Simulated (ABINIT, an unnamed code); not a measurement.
# Converging GW for LiH2N (P-42_1m) in ABINIT

Wanted: a converged G0W0 gap of LiH2N (P-42_1m), or an estimate of the limit.

Calculated with ABINIT 10.8.3; LDA and many-body steps on it, plane waves.

### 1. Starting point

The structure is tetragonal, space group P-42_1m (No. 113). The conventional cell has a = 3.550 Å, b = 3.550 Å, c = 4.748 Å, α = 90.00°, β = 90.00°, γ = 90.00°. Nearest to Li lie 4 N at 2.06 Å. H has 1 N at 1.02 Å nearest. Nearest to N lie 2 H at 1.02 Å and 4 Li at 2.06 Å. Farther neighbours and most contacts between anions are not listed.

The cell and positions are those that the Materials Project relaxed with its own functionals (PBE, PBE+U or r2SCAN), kept fixed.

### 2. Empty states on the mesh, 4×4×2 mesh, 115 bands

This step: ABINIT 10.8.3; DFT, LDA, plane waves, norm-conserving pseudopotentials.

The sums over transitions need many empty states on a uniform mesh; this step solves for them.

run.abi reads:

```
acell 3*1.0 Angstrom
rprim 
  3.549629640000 0.000000000000 0.000000000000
  0.000000000000 3.549629640000 0.000000000000
  0.000000000000 0.000000000000 4.747717750000
ntypat 3
znucl 3 1 7
natom 8
typat 1 1 2 2 2 2 3 3
xred 
  0.500000000000 0.500000000000 0.000000000000
  0.000000000000 0.000000000000 0.000000000000
  0.155680380000 0.655680380000 0.640877360000
  0.344319620000 0.155680380000 0.359122640000
  0.844319620000 0.344319620000 0.640877360000
  0.655680380000 0.844319620000 0.359122640000
  0.000000000000 0.500000000000 0.780522380000
  0.500000000000 0.000000000000 0.219477620000
pp_dirpath "pseudos"
pseudos "Li.upf, H.upf, N.upf"
ecut 36
ngkpt 4 4 2
nshiftk 1
shiftk 0 0 0
kptopt 1
chksymbreak 0
irdden 1
istwfk *1
nband 115
prtvol 0
optdriver 6
gwr_task "HDIAGO"
paral_kgb 0
occopt 1
indata_prefix "in"
outdata_prefix "out"
tmpdata_prefix "tmp"
```

Started as:

```
$ OMP_NUM_THREADS=1 mpirun -n 4 abinit run.abi > log
```

Log:

```text
.Version 10.8.3 of ABINIT. v10.8.2 released Aug 2026.

 Symmetries : space group P-4 2_1 m (#113); Bravais tP (primitive tetrag.)
[... echo of the input left out ...]
== DATASET  1 ==================================================================
-   mpi_nproc: 4, omp_nthreads: 1 (-1 if OMP is not activated)

--- !DatasetInfo
iteration_state: {dtset: 1, }
dimensions: {natom: 8, nkpt: 12, mband: 115, nsppol: 1, nspinor: 1, nspden: 1, mpw: 4184, }
cutoff_energies: {ecut:  36.0, pawecutdg:  -1.0, }
[...]
Direct band gap semiconductor
 Fundamental gap:     3.308 (eV)
   VBM:    -0.200 (eV) at k: [ 0.0000E+00,  0.0000E+00,  0.0000E+00]
   CBM:     3.108 (eV) at k: [ 0.0000E+00,  0.0000E+00,  0.0000E+00]
 Direct gap:         3.308 (eV) at k: [ 0.0000E+00,  0.0000E+00,  0.0000E+00]

== END DATASET(S) ==============================================================
================================================================================

 -outvars: echo values of variables after computation  --------
           etotal      0.0000000000E+00
            nband         115
             nkpt          12
          spgroup         113
 [... the other variables as echoed above ...]

 Calculation completed.
```

It took 2.8 min on 4 MPI ranks of Intel Xeon Platinum 8259CL at 2.50GHz (Skylake/Cascade Lake), shared host; peak memory 4 GiB; 11 min of CPU time.

Numbers from this step:

| Quantity | Value |
| --- | --- |
| gap | 3.308 eV |
| k of the valence top | 0, 0, 0 |
| k of the conduction bottom | 0, 0, 0 |
| least direct gap | 3.308 eV |
| k points computed | 12 |
| lowest point of the top converged band, above the valence top | 72.5605 eV |

On this mesh the gap is 3.308 eV.

The density comes from a self-consistent run that is not shown.

### 3. Screening, 4×4×2 mesh, 22 bands, screening to 62.6 eV

The RPA dielectric matrix is built and inverted for each q.

This step: RPA screening on LDA, plane waves, norm-conserving pseudopotentials.

run.abi: that of step 2 with these lines changed.

```diff
@@ -26,10 +26,11 @@
 chksymbreak 0
-irdden 1
 istwfk *1
-nband 115
-prtvol 0
-optdriver 6
-gwr_task "HDIAGO"
-paral_kgb 0
 occopt 1
+irdwfk 1
+optdriver 3
+nband 22
+ecuteps 2.3
+inclvkb 2
+awtr 1
+symchi 1
 indata_prefix "in"
```

Log:

```text
.Version 10.8.3 of ABINIT. v10.8.2 released Aug 2026.

 Symmetries : space group P-4 2_1 m (#113); Bravais tP (primitive tetrag.)
[... echo of the input left out ...]
== DATASET  1 ==================================================================
-   mpi_nproc: 4, omp_nthreads: 1 (-1 if OMP is not activated)

--- !DatasetInfo
iteration_state: {dtset: 1, }
dimensions: {natom: 8, nkpt: 12, mband: 22, nsppol: 1, nspinor: 1, nspden: 1, mpw: 4184, }
cutoff_energies: {ecut:  36.0, pawecutdg:  -1.0, }
electrons: {nelect:   2.00000000E+01, charge:   0.00000000E+00, occopt:   1.00000000E+00, tsmear:   1.00000000E-02, }

 SCREENING: Calculation of the susceptibility and dielectric matrices

 Based on a program developped by R.W. Godby, V. Olevano, G. Onida, and L. Reining.
 Incorporated in ABINIT by V. Olevano, G.-M. Rignanese, and M. Torrent.
.Using double precision arithmetic ; gwpc =  8

[... cell and pseudopotentials left out ...]
--------------------------------------------------------------------------------

 ==== K-mesh for the wavefunctions ====
 Number of points in the irreducible wedge :    12
[... list of points left out ...]
 Together with  8 symmetry operations and time-reversal symmetry
 yields    32 points in the full Brillouin Zone.

 ==== Q-mesh for the screening function ====
 Number of points in the irreducible wedge :    12
[... list of points left out ...]
 Together with  8 symmetry operations and time-reversal symmetry
 yields    32 points in the full Brillouin Zone.

 setmesh: FFT mesh size selected  =    24x   24x   32
          total number of points  =        18432

 vcoul_init : cutoff-mode = AUXILIARY_FUNCTION
 q-points for optical limit:   1
     1)      0.000010    0.000020    0.000030

- screening: taking advantage of time-reversal symmetry
- Maximum band index for partially occupied states nbvw = 10
- Remaining bands to be divided among processors   nbcw = 12
- Number of bands treated by each node ~3

 Number of electrons calculated from density =   20.0000; Expected =   20.0000
 average of density, n =  0.049543
 r_s =    1.6891
 omega_plasma =   21.4707 [eV]

 calculating chi0 at frequencies [eV] :
  1    0.000000E+00    0.000000E+00
  2    0.000000E+00    2.147073E+01

--------------------------------------------------------------------------------
  q-point number  1        q = ( 0.000000, 0.000000, 0.000000) [r.l.u.]
--------------------------------------------------------------------------------
[... chi0 elements left out ...]
 For q-point:  0.000010 0.000020 0.000030
  dielectric constant =   2.7694
  dielectric constant without local fields =   2.9833

  Average fulfillment of the sum rule on Im[epsilon] for q-point    1 :     21.60  [%]
[... wings left out ...]
  q-point number  2        q = ( 0.250000, 0.000000, 0.000000) [r.l.u.]
--------------------------------------------------------------------------------
[... chi0 elements left out ...]
  Average fulfillment of the sum rule on Im[epsilon] for q-point    2 :     39.87  [%]

 [... 10 further q-points ...]
```

Run time: 7.6 s. Hardware: 4 MPI ranks; peak memory 0.56 GiB.

Numbers from this step:

```yaml
eps_infinity_with_local_fields_on_this_mesh_along_the_program_s_q_direction: 2.769
the_same_without_local_fields: 2.983
plasma_frequency: 21.47 eV
plane_waves_in_the_screening_matrix: 67
```

Local fields lower ε∞ by 7 %. On a Γ-centred mesh this coarse the value itself is usually too large, while a short band sum pulls it down.

### 4. 22 bands, 62.6 eV

The self-energy is evaluated for the states that the input lists, and the levels follow from it, in one-shot runs by the linearised quasiparticle equation.

This step: G0W0 on LDA, plane waves, norm-conserving pseudopotentials.

run.abi: that of step 3 with these lines changed.

```diff
@@ -29,8 +29,15 @@
 irdwfk 1
-optdriver 3
+optdriver 4
 nband 22
+gwcalctyp 0
+ecutsigx 36
+symsigma 1
+nkptgw 1
+kptgw 
+  0.0000000000 0.0000000000 0.0000000000
+bdgw 
+  9 12
 ecuteps 2.3
-inclvkb 2
-awtr 1
-symchi 1
+irdscr 1
+ppmodel 1
 indata_prefix "in"
```

Log:

```text
.Version 10.8.3 of ABINIT. v10.8.2 released Aug 2026.

 Symmetries : space group P-4 2_1 m (#113); Bravais tP (primitive tetrag.)
[... echo of the input left out ...]
== DATASET  1 ==================================================================
-   mpi_nproc: 4, omp_nthreads: 1 (-1 if OMP is not activated)

--- !DatasetInfo
iteration_state: {dtset: 1, }
dimensions: {natom: 8, nkpt: 12, mband: 22, nsppol: 1, nspinor: 1, nspden: 1, mpw: 4184, }
cutoff_energies: {ecut:  36.0, pawecutdg:  -1.0, }
electrons: {nelect:   2.00000000E+01, charge:   0.00000000E+00, occopt:   1.00000000E+00, tsmear:   1.00000000E-02, }

 SIGMA: Calculation of the GW corrections

 Based on a program developped by R.W. Godby, V. Olevano, G. Onida, and L. Reining.
 Incorporated in ABINIT by V. Olevano, G.-M. Rignanese, and M. Torrent.
.Using double precision arithmetic ; gwpc =  8

[... cell and pseudopotentials left out ...]
--------------------------------------------------------------------------------

 ==== K-mesh for the wavefunctions ====
 Number of points in the irreducible wedge :    12
[... list of points left out ...]
 Together with  8 symmetry operations and time-reversal symmetry
 yields    32 points in the full Brillouin Zone.

 ==== Q-mesh for screening function ====
 Number of points in the irreducible wedge :    12
[... list of points left out ...]
 Together with  8 symmetry operations and time-reversal symmetry
 yields    32 points in the full Brillouin Zone.

 vcoul_init : cutoff-mode = AUXILIARY_FUNCTION
 q-points for optical limit:   1
     1)      0.000010    0.000020    0.000030
 setmesh: FFT mesh size selected  =    40x   40x   50
          total number of points  =        80000

 Number of electrons calculated from density =   20.0000; Expected =   20.0000
 average of density, n =  0.049543
 r_s =    1.6891
 omega_plasma =   21.4707 [eV]

 === KS Band Gaps ===
  >>>> For spin  1
   Minimum direct gap =   3.3082 [eV], located at k-point      :   0.0000  0.0000  0.0000
   Fundamental gap    =   3.3082 [eV], Top of valence bands at :   0.0000  0.0000  0.0000
                                       Bottom of conduction at :   0.0000  0.0000  0.0000
 SIGMA fundamental parameters:
 PLASMON POLE MODEL  1
 number of plane-waves for SigmaX                 4173
 number of plane-waves for SigmaC and W             67
 number of plane-waves for wavefunctions          4173
 number of bands                                    22
 number of independent spin polarizations            1
 number of spinorial components                      1
 number of k-points in IBZ                          12
 number of q-points in IBZ                          12
 number of symmetry operations                       8
 number of k-points in BZ                           32
 number of q-points in BZ                           32
 number of frequencies for dSigma/dE                 9
 frequency step for dSigma/dE [eV]                0.25
 number of omega for Sigma on real axis              0
 max omega for Sigma on real axis  [eV]           0.00
 zcut for avoiding poles [eV]                     0.10

 EPSILON^-1 parameters (SCR file):
 dimension of the eps^-1 matrix on file             67
 dimension of the eps^-1 matrix used                67
 number of plane-waves for wavefunctions          4173
 number of bands                                    22
 number of q-points in IBZ                          12
 number of frequencies                               2
 number of real frequencies                          1
 number of imag frequencies                          1

 matrix elements of self-energy operator (all in [eV])

 Perturbative Calculation

--- !SelfEnergy_ee
iteration_state: {dtset: 1, }
kpoint     : [   0.000,    0.000,    0.000, ]
spin       : 1
KS_gap     :    3.308
QP_gap     :    5.695
Delta_QP_KS:    2.387
data: !SigmaeeData |
     Band     E0 <VxcDFT>   SigX SigC(E0)      Z dSigC/dE  Sig(E)    E-E0       E
        9  -0.200 -15.852 -20.254   3.778   0.796  -0.256 -16.348  -0.496  -0.696
       10  -0.200 -15.852 -20.254   3.778   0.796  -0.256 -16.348  -0.496  -0.696
       11   3.108 -10.318  -5.653  -2.437   0.849  -0.178  -8.427   1.891   4.999
       12   4.922  -7.800  -3.051  -2.516   0.863  -0.159  -5.873   1.927   6.848

== END DATASET(S) ==============================================================
================================================================================

 -outvars: echo values of variables after computation  --------
           etotal      0.0000000000E+00
            nband          22
             nkpt          12
          spgroup         113
 [... the other variables as echoed above ...]

 Calculation completed.
```

Run time: 4.1 s. Hardware: 4 MPI ranks; peak memory 0.44 GiB; 15 s of CPU time.

This step gave:

* G0W0 gap on the points computed: 5.695 eV
* starting gap on the mesh: 3.308 eV
* k of the valence top: 0, 0, 0
* k of the conduction bottom: 0, 0, 0
* Z at the valence top: 0.796
* Z at the conduction bottom: 0.849
* least direct G0W0 gap on the computed points: 5.695 eV

The gap on the mesh goes from 3.31 eV to 5.69 eV, a correction of +2.39 eV.

### 5. Screening, 4×4×2 mesh, 49 bands, screening to 114.3 eV

This step: RPA screening on LDA, plane waves, norm-conserving pseudopotentials.

run.abi: that of step 4 with these lines changed.

```diff
@@ -29,15 +29,8 @@
 irdwfk 1
-optdriver 4
-nband 22
-gwcalctyp 0
-ecutsigx 36
-symsigma 1
-nkptgw 1
-kptgw 
-  0.0000000000 0.0000000000 0.0000000000
-bdgw 
-  9 12
-ecuteps 2.3
-irdscr 1
-ppmodel 1
+optdriver 3
+nband 49
+ecuteps 4.2
+inclvkb 2
+awtr 1
+symchi 1
 indata_prefix "in"
```

Log:

```text
.Version 10.8.3 of ABINIT. v10.8.2 released Aug 2026.

 Symmetries : space group P-4 2_1 m (#113); Bravais tP (primitive tetrag.)
[... echo of the input left out ...]
== DATASET  1 ==================================================================
-   mpi_nproc: 4, omp_nthreads: 1 (-1 if OMP is not activated)

--- !DatasetInfo
iteration_state: {dtset: 1, }
dimensions: {natom: 8, nkpt: 12, mband: 49, nsppol: 1, nspinor: 1, nspden: 1, mpw: 4184, }
cutoff_energies: {ecut:  36.0, pawecutdg:  -1.0, }
electrons: {nelect:   2.00000000E+01, charge:   0.00000000E+00, occopt:   1.00000000E+00, tsmear:   1.00000000E-02, }

 SCREENING: Calculation of the susceptibility and dielectric matrices

 Based on a program developped by R.W. Godby, V. Olevano, G. Onida, and L. Reining.
 Incorporated in ABINIT by V. Olevano, G.-M. Rignanese, and M. Torrent.
.Using double precision arithmetic ; gwpc =  8

[... cell and pseudopotentials left out ...]
--------------------------------------------------------------------------------

 ==== K-mesh for the wavefunctions ====
 Number of points in the irreducible wedge :    12
[... list of points left out ...]
 Together with  8 symmetry operations and time-reversal symmetry
 yields    32 points in the full Brillouin Zone.

 ==== Q-mesh for the screening function ====
 Number of points in the irreducible wedge :    12
[... list of points left out ...]
 Together with  8 symmetry operations and time-reversal symmetry
 yields    32 points in the full Brillouin Zone.

 setmesh: FFT mesh size selected  =    30x   30x   36
          total number of points  =        32400

 vcoul_init : cutoff-mode = AUXILIARY_FUNCTION
 q-points for optical limit:   1
     1)      0.000010    0.000020    0.000030

- screening: taking advantage of time-reversal symmetry
- Maximum band index for partially occupied states nbvw = 10
- Remaining bands to be divided among processors   nbcw = 39
- Number of bands treated by each node ~9

 Number of electrons calculated from density =   20.0000; Expected =   20.0000
 average of density, n =  0.049543
 r_s =    1.6891
 omega_plasma =   21.4707 [eV]

 calculating chi0 at frequencies [eV] :
  1    0.000000E+00    0.000000E+00
  2    0.000000E+00    2.147073E+01

--------------------------------------------------------------------------------
  q-point number  1        q = ( 0.000000, 0.000000, 0.000000) [r.l.u.]
--------------------------------------------------------------------------------
[... chi0 elements left out ...]
 For q-point:  0.000010 0.000020 0.000030
  dielectric constant =   2.7924
  dielectric constant without local fields =   3.1065

  Average fulfillment of the sum rule on Im[epsilon] for q-point    1 :     49.34  [%]
[... wings left out ...]
  q-point number  2        q = ( 0.250000, 0.000000, 0.000000) [r.l.u.]
--------------------------------------------------------------------------------
[... chi0 elements left out ...]
  Average fulfillment of the sum rule on Im[epsilon] for q-point    2 :     64.72  [%]

 [... 10 further q-points ...]
```

Wall time 25 s (4 MPI ranks); peak memory 0.89 GiB; 99 s of CPU time.

This step gave:

* ε∞ with local fields, on this mesh, along the program's q direction: 2.792
* the same without local fields: 3.107
* plasma frequency: 21.47 eV
* plane waves in the screening matrix: 157

[end of part 1 of 2]

[Paths, hosts, dates, memory and timing lines, banners, echoed tables and standing remarks are left out of the program output.]

[Logs are printed without paths, hosts, clocks, repeated set-up lines and the standing remarks that a program may print on its own settings, such as how far it seeks lower states.]

[Runs of the session that timed out or met a known fault of the program may be left out.]

[Hosts, paths, dates, database ids (printed as entryN), source tags and the programs' standing remarks are cut or masked in the printed files.]

[G0W0 gaps are taken among the corrected bands and points alone; a level outside them can change the order at an edge.]

[Where the unnamed code stands beside ABINIT at settings called matched, ABINIT's density can come from a denser mesh and the files from another edition; pairs whose starting gaps differed by over 0.03 eV were left out, so agreement reads better than it is.]
